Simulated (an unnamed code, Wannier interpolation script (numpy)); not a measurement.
# LaTe: Hall response under strain

How sensitive is the Hall response of LaTe to the lattice?

Calculated with the unnamed code; PBE, plane waves, spinors with spin–orbit coupling; Wannier interpolation.

### 1. The structure

Symmetry: Fm-3m, No. 225, cubic system. The conventional cell has a = 6.436 Å, b = 6.436 Å, c = 6.436 Å, α = 90.00°, β = 90.00°, γ = 90.00°. Nearest to La lie 6 Te at 3.22 Å. Nearest to Te lie 6 La at 3.22 Å. Farther neighbours and most contacts between anions are not listed.

The cell is taken from the Crystallography Open Database. 

### 2. The state with spin–orbit coupling, the unnamed code

A spin Hall current needs spin–orbit coupling here, so the states are spinors from the start. The run fixes the density and the energy scale for the windows of the Wannier step. A path through the zone is solved too, as a test for the model.

The input, input.yaml:

```yaml
crystal:
  lattice:
    - [0.0, 3.218, 3.218]
    - [3.218, 0.0, 3.218]
    - [3.218, 3.218, 0.0]
  atoms:
    - { symbol: La, position: [0.0, 0.0, 0.0] }
    - { symbol: Te, position: [0.5, 0.5, 0.5] }
kpoints:
  mp_grid: { grid: [6, 6, 6] }
  band_path:
    path:
      - [0.0, 0.0, 0.0]
      - [0.5, 0.0, 0.5]
      - [0.625, 0.25, 0.625]
      - [0.375, 0.375, 0.75]
      - [0.0, 0.0, 0.0]
      - [0.5, 0.5, 0.5]
    npoints: 15
scf:
  occupations: { method: fermi_dirac, width: 0.05 }
  n_extra_bands: 27
  max_iter: 120
hamiltonian:
  xc: pbe
magnetization:
  noncollinear: true
  spin_orbit: true
output:
  write_bands: true
  eigenvalues: true
checkpoint:
  write: ck
```

Command:

```console
> dft run input.yaml --threads 2 --pin off --max-ram 5120MiB --backend cpu --events-out ev --progress --plain --runs-dir out
```

Numbers of over 12 decimals in the logs are rounded to 6 here.

The log of the run:

```text
scf.n_extra_bands = 27 over 27 filled bands (N_el = 27.0): the run solves 54 bands
Engine: dft, aarch64-unknown-linux-gnu
Pseudopotentials: kind: paw_fr
Pseudopotential: La, paw_fr, valence charge 11, recommended cutoff 420 eV (normal), La.paw#standard-fr
Pseudopotential: Te, paw_fr, valence charge 16, recommended cutoff 420 eV (normal), Te.paw#standard-fr
Functional definition: PBE
[...]
k-point 0: bands = [... 23 lower, 9.5006, 9.5006, 9.5006, 11.5105, 11.5105, 11.5105, 11.5105, 11.6044, ... 23 higher]
  k-point 1: bands = [... 23 lower, 8.6366, 8.8795, 8.8795, 11.5893, 11.5893, 11.8406, 11.8406, 11.8813, ... 23 higher]
  k-point 2: bands = [... 23 lower, 7.7781, 8.1105, 8.1105, 11.9285, 11.9285, 12.4393, 12.4393, 12.4685, ... 23 higher]
  k-point 15: bands = [... 23 lower, 8.0086, 8.3346, 8.3346, 11.1730, 11.1730, 12.5132, 12.5132, 12.7048, ... 23 higher]
[key lines of the parts left out:]
SCF converged after 7 iterations
Magnetization: |M| = 0.0000 μB,  M = (+0.0000, +0.0000, +0.0000) μB
Free energy (F): -13241.269871 eV
Fermi energy:    11.619611 eV
```

It took 24 s on 2 threads of Arm Neoverse V1, shared host; peak memory 0.6 GiB; 47 s of CPU time.

Numbers from this step:

* Fermi energy: 11.62 eV

The run, held to time reversal, converged; its Fermi energy lies at 11.62 eV on this program's zero.

### 3. Wannier functions

Hall sums need up to millions of k-points, far too many to solve directly. Wannier functions carry the Hamiltonian from a coarse mesh to any point. States in the frozen window are kept exactly on the mesh, and the wide outer window gives the s and p orbitals states to project on.

Trial orbitals: La 6s, La 5d, La 4f, Te 5s and Te 5p (34 spinor functions). The windows are counted from the Fermi energy of the run before: outer to 11.4 eV above it, frozen to 1.6 eV.

input.yaml, the sections that differ from step 2:

```yaml
kpoints:
  mp_grid: { grid: [6, 6, 6] }
checkpoint:
  read: ck
output:
  wannier:
    kmesh: [4, 4, 4]
    projections:
      - { species: La, l: s, shell: 6 }
      - { species: La, l: d, shell: 5 }
      - { species: La, l: f, shell: 4 }
      - { species: Te, l: s, shell: 5 }
      - { species: Te, l: p, shell: 5 }
    seedname: w
    disentanglement: { window: [-0.91, 22.98], frozen_window: [-0.91, 13.18] }
# crystal, scf, hamiltonian, magnetization: as in step 2
```

The log of the run:

```text
La: projections on atomic orbitals take those of the free atom [Kr 4d10] 4f0 5s2 5p6 5d1 6s2, of charge +0.00 (hamiltonian.pseudopotentials.projection_atoms); the dataset's partial waves leave at most 8.5e-6 of an orbital's norm unspanned inside its sphere
[...]
Crystal: 2 atoms, lattice volume = 66.648 Å³
Basis set: ecut = 420 eV, 1291 PW (Γ)
[...]
k-point 0: bands = [... 23 lower, 9.5006, 9.5006, 9.5006, 11.5105, 11.5105, 11.5105, 11.5105, 11.6045, ... 23 higher]
  k-point 1: bands = [... 23 lower, 8.6366, 8.8795, 8.8795, 11.5893, 11.5893, 11.8406, 11.8406, 11.8813, ... 23 higher]
  k-point 2: bands = [... 23 lower, 7.7781, 8.1105, 8.1105, 11.9286, 11.9286, 12.4394, 12.4394, 12.4686, ... 23 higher]
  k-point 15: bands = [... 23 lower, 8.0086, 8.3346, 8.3346, 11.1731, 11.1731, 12.5132, 12.5132, 12.7049, ... 23 higher]
[key lines of the parts left out:]
SCF converged after 3 iterations
Magnetization: |M| = 0.0000 μB,  M = (+0.0000, +0.0000, +0.0000) μB
Free energy (F): -13241.269871 eV
Fermi energy:    11.619639 eV
```

It took 23 s on 2 threads; peak memory 0.69 GiB.

The run wrote the overlaps, projections and energies for the next step.

### 4. Interpolation on dense meshes

The spin Berry curvature peaks sharply where spin–orbit coupling splits states near the Fermi energy, so the sum is repeated on finer meshes, and a temperature smooths the occupation step.

A script picks the subspace from the projections, lowers the spread by a short descent, and takes spin and orbital operators from the orthonormalised projections. Pairs of states closer than 0.02 eV are damped in the spin and orbital sums (the key broadening serves the optics alone). Meshes are rounded to multiples of the Wannier mesh, and the results are averaged over the point group, which imposes its zeros and equalities. The tops of the windows are set anew from the energies on the Wannier mesh. 

The input, berry.in:

```
seed = w
model = projections
fermi_energy = 11.61961
temperature = 100
threads = 2
electrons = 9
meshes = 20 20 20  44 44 44  68 68 68
reduce_mesh = true
outer_window = -0.91 21.94
frozen_window = -0.91 13.43
subspace_iterations = 15
spread_steps = 150
start = atomic
broadening = 0.1
bands_file = bands.tsv
path = 0 0 0  0.5 0 0.5  0.625 0.25 0.625  0.375 0.375 0.75  0 0 0  0.5 0.5 0.5
check_window = 1.5
```

Command:

```console
> python berry.py berry.in
```

The log of the run:

```text
Wannier interpolation of Berry-phase quantities

 bands 66, functions 34, k-points 64 (4 4 4), neighbours 8
 states in the outer window: 36 to 46; frozen: 22 to 28
 subspace: Omega_I = 51.6962 A^2 after 15 iterations; least singular value of the projections 1.26e-05; spread descent 150 steps; share on the trial orbitals 0.9842
 total spread 71.8805 A^2
   n      centre (A)                     spread (A^2)
   1    0.0511   -0.0565   -0.0555     7.3511
   2   -0.0507    0.0564    0.0552     7.3515
   3   -0.0002    0.0000   -0.0006     2.4804
   4    0.0002    0.0000    0.0006     2.4804
   5    0.0004    0.0006   -0.0020     2.9792
   6   -0.0005   -0.0006    0.0020     2.9792
[...]
sums are averaged over 96 operations of the point group (48 with time reversal)
 Fermi level of the model for 9 electrons at 100 K: 11.5436 eV (-76 meV from the typed one)

 bands on the path within 1.5 eV of the Fermi level: miss against the run's own, r.m.s. 29.1 meV, largest 222 meV (1928 levels)
 model ready after 20 s

 anomalous Hall conductivity at the Fermi level (S/cm)
   mesh            T = 0: yz          zx          xy    |  T: yz          zx          xy       seconds   points summed
   20   20   20          0.0         0.0         0.0  |         0.0         0.0         0.0      12.6      8000
   44   44   44          0.0         0.0         0.0  |         0.0         0.0         0.0       4.8      3584
   68   68   68          0.0         0.0         0.0  |         0.0         0.0         0.0      14.3     10560
 mesh 20 20 20: spin Hall z:xy x:yz y:zx     -71.6     -71.6     -71.6; orbital     347.6     347.6     347.6; Nernst   0.000   0.000   0.000
 mesh 44 44 44: spin Hall z:xy x:yz y:zx     -65.0     -65.0     -65.0; orbital     342.2     342.2     342.2; Nernst   0.000   0.000   0.000
 mesh 68 68 68: spin Hall z:xy x:yz y:zx     -66.2     -66.2     -66.2; orbital     345.0     345.0     345.0; Nernst   0.000   0.000   0.000
 largest part removed by the averaging on the shifted mesh 20 20 20 (noise of model and mesh): ahc 1, shc 17, ohc 81

 at the Fermi level, T = 100 K: states below 9.003, density of states 1.260 /eV a cell
[...]
plasma energies xx yy zz (eV):    5.083    5.083    5.083
[...]
spin Hall conductivity ((hbar/e) S/cm); rows current, columns field
   x         0.0        0.0        0.0
             0.0        0.0      -66.2
             0.0       66.2        0.0
   y         0.0        0.0       66.2
             0.0        0.0        0.0
           -66.2        0.0        0.0
   z         0.0      -66.2        0.0
            66.2        0.0        0.0
             0.0        0.0        0.0
 orbital (atom-centred) Hall conductivity ((hbar/e) S/cm); rows current, columns field
   x         0.0        0.0        0.0
             0.0        0.0      345.0
             0.0     -345.0        0.0
   y         0.0        0.0     -345.0
             0.0        0.0        0.0
           345.0        0.0        0.0
   z         0.0      345.0        0.0
          -345.0        0.0        0.0
             0.0        0.0        0.0
[...]
done after 52 s
```

Elapsed: 52 s, on 2 threads; peak memory 0.34 GiB; 88 s of CPU time.

Counting electrons on the dense mesh moves the Fermi energy by -76 meV from the typed one; the mesh and smearing of the self-consistent run and the miss of the model all enter. All sums of the script use the moved value.

The model follows the run's bands within 1.5 eV of the Fermi energy to 29 meV r.m.s. and 222 meV at worst, inside the 50 and 400 meV that were set as limits.

On the meshes from coarse to fine the spin Hall component z:xy at 100 K reads -72, -65 and -66 (hbar/e) S/cm. The last step changes it by about 2 %, so at the Fermi energy the sum has settled for this model.

T = 100 K, mesh [68, 68, 68]. The spin Hall conductivity, z:xy = x:yz = y:zx by shift of the Fermi energy, zero at the neutral filling:

| shift of the Fermi energy (eV) | spin Hall conductivity, z:xy = x:yz = y:zx ((hbar/e) S/cm) |
| --- | --- |
| -1.50 | 15 |
| -1.35 | 4.3 |
| -1.20 | -3.1 |
| -1.05 | -7.8 |
| -0.95 | -9.9 |
| -0.80 | -12.3 |
| -0.65 | -14.5 |
| -0.50 | -17.2 |
| -0.35 | -21.1 |
| -0.20 | -27.5 |
| -0.05 | -51.4 |
| 0.00 | -66.2 |
| 0.05 | -76.2 |
| 0.20 | -86.6 |
| 0.35 | -106 |
| 0.50 | -145 |
| 0.65 | -252 |
| 0.80 | -396 |
| 0.95 | -448 |
| 1.05 | -637 |
| 1.20 | -1151 |
| 1.35 | -1438 |
| 1.50 | 390 |

### 5. The state with spin–orbit coupling, the unnamed code

The cell is changed (volume strain +0.030, counted from the unstrained cell), and the chain is run anew.

The cell differs from the one that the last finished run ended in (a 4.551 → 4.596 Å, b 4.551 → 4.596 Å, c 4.551 → 4.596 Å).

input.yaml, the sections that differ from step 3:

```yaml
crystal:
  lattice:
    - [0.0, 3.24986346, 3.24986346]
    - [3.24986346, 0.0, 3.24986346]
    - [3.24986346, 3.24986346, 0.0]
  atoms:
    - { symbol: La, position: [0.0, 0.0, 0.0] }
    - { symbol: Te, position: [0.5, 0.5, 0.5] }
kpoints:
  mp_grid: { grid: [6, 6, 6] }
  band_path:
    path:
      - [0.0, 0.0, 0.0]
      - [0.5, 0.0, 0.5]
      - [0.625, 0.25, 0.625]
      - [0.375, 0.375, 0.75]
      - [0.0, 0.0, 0.0]
      - [0.5, 0.5, 0.5]
    npoints: 15
output:
  write_bands: true
  eigenvalues: true
checkpoint:
  write: ck
# scf, hamiltonian, magnetization: as in step 3
```

Command:

```console
> dft run input.yaml --threads 2 --pin off --max-ram 5120MiB --backend cpu --events-out ev --progress --plain --runs-dir out
```

The log of the run:

```text
[...]
Crystal: 2 atoms, lattice volume = 68.648 Å³
Basis set: ecut = 420 eV, 1363 PW (Γ)
Bands: 54, of which v1, the nominal top of the filled ones, is band 27 counted from 1 (26 counted from 0)
Symmetry: 48 space group operations + 48 with time reversal
[...]
k-points: 16 of 216
Projection manifold: j_resolved (fully-relativistic pseudo-atomic orbitals)
[...]
k-point 0: bands = [... 23 lower, 9.1054, 9.1054, 9.1054, 11.1436, 11.1436, 11.1436, 11.1436, 11.2377, ... 23 higher]
  k-point 1: bands = [... 23 lower, 8.2716, 8.5157, 8.5157, 11.2127, 11.2127, 11.4590, 11.4590, 11.5003, ... 23 higher]
  k-point 2: bands = [... 23 lower, 7.4464, 7.7776, 7.7776, 11.5306, 11.5306, 12.0081, 12.0081, 12.0386, ... 23 higher]
  k-point 15: bands = [... 23 lower, 7.6352, 7.9623, 7.9623, 10.8057, 10.8057, 12.0674, 12.0674, 12.2346, ... 23 higher]
[key lines of the parts left out:]
SCF converged after 8 iterations
Magnetization: |M| = 0.0000 μB,  M = (+0.0000, +0.0000, +0.0000) μB
Free energy (F): -13241.275723 eV
Fermi energy:    11.239376 eV
```

Wall time 25 s (2 threads); peak memory 0.61 GiB.

Numbers from this step:

| Property | Result |
| --- | --- |
| Fermi energy | 11.24 eV |

The run, held to time reversal, converged; its Fermi energy lies at 11.24 eV on this program's zero.

### 6. Overlaps and projections

The Wannier step is made anew for this run.

Trial orbitals: La 6s, La 5d, La 4f, Te 5s and Te 5p (34 spinor functions). The windows are counted from the Fermi energy of the run before: outer to 11.2 eV above it, frozen to 1.4 eV.

input.yaml, the sections that differ from step 5:

```yaml
kpoints:
  mp_grid: { grid: [6, 6, 6] }
checkpoint:
  read: ck
output:
  wannier:
    kmesh: [4, 4, 4]
    projections:
      - { species: La, l: s, shell: 6 }
      - { species: La, l: d, shell: 5 }
      - { species: La, l: f, shell: 4 }
      - { species: Te, l: s, shell: 5 }
      - { species: Te, l: p, shell: 5 }
    seedname: w
    disentanglement: { window: [-1.23, 22.39], frozen_window: [-1.23, 12.67] }
# crystal, scf, hamiltonian, magnetization: as in step 5
```

The log of the run:

```text
[...]
Crystal: 2 atoms, lattice volume = 68.648 Å³
Basis set: ecut = 420 eV, 1363 PW (Γ)
Bands: 54, of which v1, the nominal top of the filled ones, is band 27 counted from 1 (26 counted from 0)
Symmetry: 48 space group operations + 48 with time reversal
[...]
k-points: 16 of 216
Projection manifold: j_resolved (fully-relativistic pseudo-atomic orbitals)
[...]
k-point 0: bands = [... 23 lower, 9.1054, 9.1054, 9.1054, 11.1436, 11.1436, 11.1436, 11.1436, 11.2377, ... 23 higher]
  k-point 1: bands = [... 23 lower, 8.2716, 8.5157, 8.5157, 11.2127, 11.2127, 11.4590, 11.4590, 11.5003, ... 23 higher]
  k-point 2: bands = [... 23 lower, 7.4464, 7.7776, 7.7776, 11.5306, 11.5306, 12.0081, 12.0081, 12.0385, ... 23 higher]
  k-point 15: bands = [... 23 lower, 7.6352, 7.9623, 7.9623, 10.8057, 10.8057, 12.0674, 12.0674, 12.2346, ... 23 higher]
[key lines of the parts left out:]
SCF converged after 3 iterations
Magnetization: |M| = 0.0000 μB,  M = (+0.0000, +0.0000, +0.0000) μB
Free energy (F): -13241.275723 eV
Fermi energy:    11.239376 eV
```

Wall time 24 s (2 threads); peak memory 0.7 GiB; 45 s of CPU time.

The run wrote the overlaps, projections and energies for the next step.

### 7. Berry-phase sums

The script again builds its own model from the overlaps and sums it.

The input, berry.in:

```
seed = w
model = projections
fermi_energy = 11.23938
temperature = 100
threads = 2
electrons = 9
meshes = 20 20 20  44 44 44  68 68 68
reduce_mesh = true
outer_window = -1.23 21.43
frozen_window = -1.23 12.92
subspace_iterations = 15
spread_steps = 150
start = atomic
broadening = 0.2
bands_file = bands.tsv
path = 0 0 0  0.5 0 0.5  0.625 0.25 0.625  0.375 0.375 0.75  0 0 0  0.5 0.5 0.5
check_window = 1.5
```

Command:

```console
> python berry.py berry.in
```

The log of the run:

```text
Wannier interpolation of Berry-phase quantities

 bands 66, functions 34, k-points 64 (4 4 4), neighbours 8
 states in the outer window: 36 to 46; frozen: 22 to 28
 subspace: Omega_I = 52.3877 A^2 after 15 iterations; least singular value of the projections 2.71e-05; spread descent 102 steps; share on the trial orbitals 0.9888
 total spread 69.5214 A^2
   n      centre (A)                     spread (A^2)
   1    0.0365    0.0175    0.0180     6.5978
   2   -0.0366   -0.0177   -0.0181     6.5991
   3   -0.0003    0.0000    0.0000     2.5233
   4    0.0003    0.0000    0.0000     2.5233
   5   -0.0025   -0.0004    0.0001     2.9702
   6    0.0025    0.0004   -0.0001     2.9702
[...]
sums are averaged over 96 operations of the point group (48 with time reversal)
 Fermi level of the model for 9 electrons at 100 K: 11.1644 eV (-75 meV from the typed one)

 bands on the path within 1.5 eV of the Fermi level: miss against the run's own, r.m.s. 27.0 meV, largest 207 meV (2246 levels)
 model ready after 13 s

 anomalous Hall conductivity at the Fermi level (S/cm)
   mesh            T = 0: yz          zx          xy    |  T: yz          zx          xy       seconds   points summed
   20   20   20          0.0         0.0         0.0  |         0.0         0.0         0.0      11.1      8000
   44   44   44          0.0         0.0         0.0  |         0.0         0.0         0.0       4.9      3584
   68   68   68          0.0         0.0         0.0  |         0.0         0.0         0.0      13.4     10560
 mesh 20 20 20: spin Hall z:xy x:yz y:zx     -77.9     -77.9     -77.9; orbital     337.8     337.8     337.8; Nernst   0.000   0.000   0.000
 mesh 44 44 44: spin Hall z:xy x:yz y:zx     -76.2     -76.2     -76.2; orbital     331.8     331.8     331.8; Nernst   0.000   0.000   0.000
 mesh 68 68 68: spin Hall z:xy x:yz y:zx     -76.6     -76.6     -76.6; orbital     333.6     333.6     333.6; Nernst   0.000   0.000   0.000
 largest part removed by the averaging on the shifted mesh 20 20 20 (noise of model and mesh): ahc 0, shc 12, ohc 56

 at the Fermi level, T = 100 K: states below 9.002, density of states 1.291 /eV a cell
[...]
plasma energies xx yy zz (eV):    4.937    4.937    4.937
[...]
spin Hall conductivity ((hbar/e) S/cm); rows current, columns field
   x         0.0        0.0        0.0
             0.0        0.0      -76.6
             0.0       76.6        0.0
   y         0.0        0.0       76.6
             0.0        0.0        0.0
           -76.6        0.0        0.0
   z         0.0      -76.6        0.0
            76.6        0.0        0.0
             0.0        0.0        0.0
 orbital (atom-centred) Hall conductivity ((hbar/e) S/cm); rows current, columns field
   x         0.0        0.0        0.0
             0.0        0.0      333.6
             0.0     -333.6        0.0
   y         0.0        0.0     -333.6
             0.0        0.0        0.0
           333.6        0.0        0.0
   z         0.0      333.6        0.0
          -333.6        0.0        0.0
             0.0        0.0        0.0
[...]
done after 43 s
```

Run time: 43 s. Hardware: 2 threads; peak memory 0.34 GiB.

Counting electrons on the dense mesh moves the Fermi energy by -75 meV from the typed one; the mesh and smearing of the self-consistent run and the miss of the model all enter. All sums of the script use the moved value.

The model follows the run's bands within 1.5 eV of the Fermi energy to 27 meV r.m.s. and 207 meV at worst, inside the 50 and 400 meV that were set as limits.

On the meshes from coarse to fine the spin Hall component z:xy at 100 K reads -78, -76 and -77 (hbar/e) S/cm. The last step changes it by under 1 %, so at the Fermi energy the sum has settled for this model.

### 8. Self-consistent run, the unnamed code

The cell is changed (volume strain -0.060, counted from the unstrained cell), and the chain is run anew.

The cell differs from the one that the last finished run ended in (a 4.596 → 4.458 Å, b 4.596 → 4.458 Å, c 4.596 → 4.458 Å).

input.yaml, the sections that differ from step 6:

```yaml
crystal:
  lattice:
    - [0.0, 3.1523081, 3.1523081]
    - [3.1523081, 0.0, 3.1523081]
    - [3.1523081, 3.1523081, 0.0]
  atoms:
    - { symbol: La, position: [0.0, 0.0, 0.0] }
    - { symbol: Te, position: [0.5, 0.5, 0.5] }
kpoints:
  mp_grid: { grid: [6, 6, 6] }
  band_path:
    path:
      - [0.0, 0.0, 0.0]
      - [0.5, 0.0, 0.5]
      - [0.625, 0.25, 0.625]
      - [0.375, 0.375, 0.75]
      - [0.0, 0.0, 0.0]
      - [0.5, 0.5, 0.5]
    npoints: 15
output:
  write_bands: true
  eigenvalues: true
checkpoint:
  write: ck
# scf, hamiltonian, magnetization: as in step 6
```

Command:

```console
> dft run input.yaml --threads 2 --pin off --max-ram 5120MiB --backend cpu --events-out ev --progress --plain --runs-dir out
```

The log of the run:

```text
[...]
Crystal: 2 atoms, lattice volume = 62.649 Å³
Basis set: ecut = 420 eV, 1243 PW (Γ)
Bands: 54, of which v1, the nominal top of the filled ones, is band 27 counted from 1 (26 counted from 0)
Symmetry: 48 space group operations + 48 with time reversal
[...]
k-points: 16 of 216
Projection manifold: j_resolved (fully-relativistic pseudo-atomic orbitals)
[...]
k-point 0: bands = [... 23 lower, 10.3680, 10.3680, 10.3680, 12.3063, 12.3063, 12.3063, 12.3063, 12.4005, ... 23 higher]
  k-point 1: bands = [... 23 lower, 9.4368, 9.6760, 9.6760, 12.4063, 12.4063, 12.6674, 12.6674, 12.7072, ... 23 higher]
  k-point 2: bands = [... 23 lower, 8.5042, 8.8392, 8.8392, 12.7915, 12.7915, 13.3681, 13.3681, 13.3943, ... 23 higher]
  k-point 15: bands = [... 23 lower, 8.8451, 9.1569, 9.1569, 11.9752, 11.9752, 13.4788, 13.4788, 13.7303, ... 23 higher]
[key lines of the parts left out:]
SCF converged after 8 iterations
Magnetization: |M| = 0.0000 μB,  M = (+0.0000, +0.0000, +0.0000) μB
Free energy (F): -13241.185595 eV
Fermi energy:    12.443536 eV
```

Wall time 22 s (2 threads); peak memory 0.59 GiB; 44 s of CPU time.

Numbers from this step:

- Fermi energy: 12.44 eV

The run, held to time reversal, converged; its Fermi energy lies at 12.44 eV on this program's zero.

[end of part 1 of 2]

[Logs and program files are shortened in this print: banners, set-up blocks, solver, clock and traceback lines can be left out without a mark of their own.]

[Logs are printed without paths, hosts, clocks, repeated set-up lines and the standing remarks that a program may print on its own settings, such as how far it seeks lower states.]

[Hosts, paths, dates, database ids (printed as entryN), source tags and the programs' standing remarks are cut or masked in the printed files.]

[Where a cell is said to come from a database of computed structures, the database is the Materials Project.]

[Lattice constants of own cells that a recipe calls measured were typed without a cited source.]
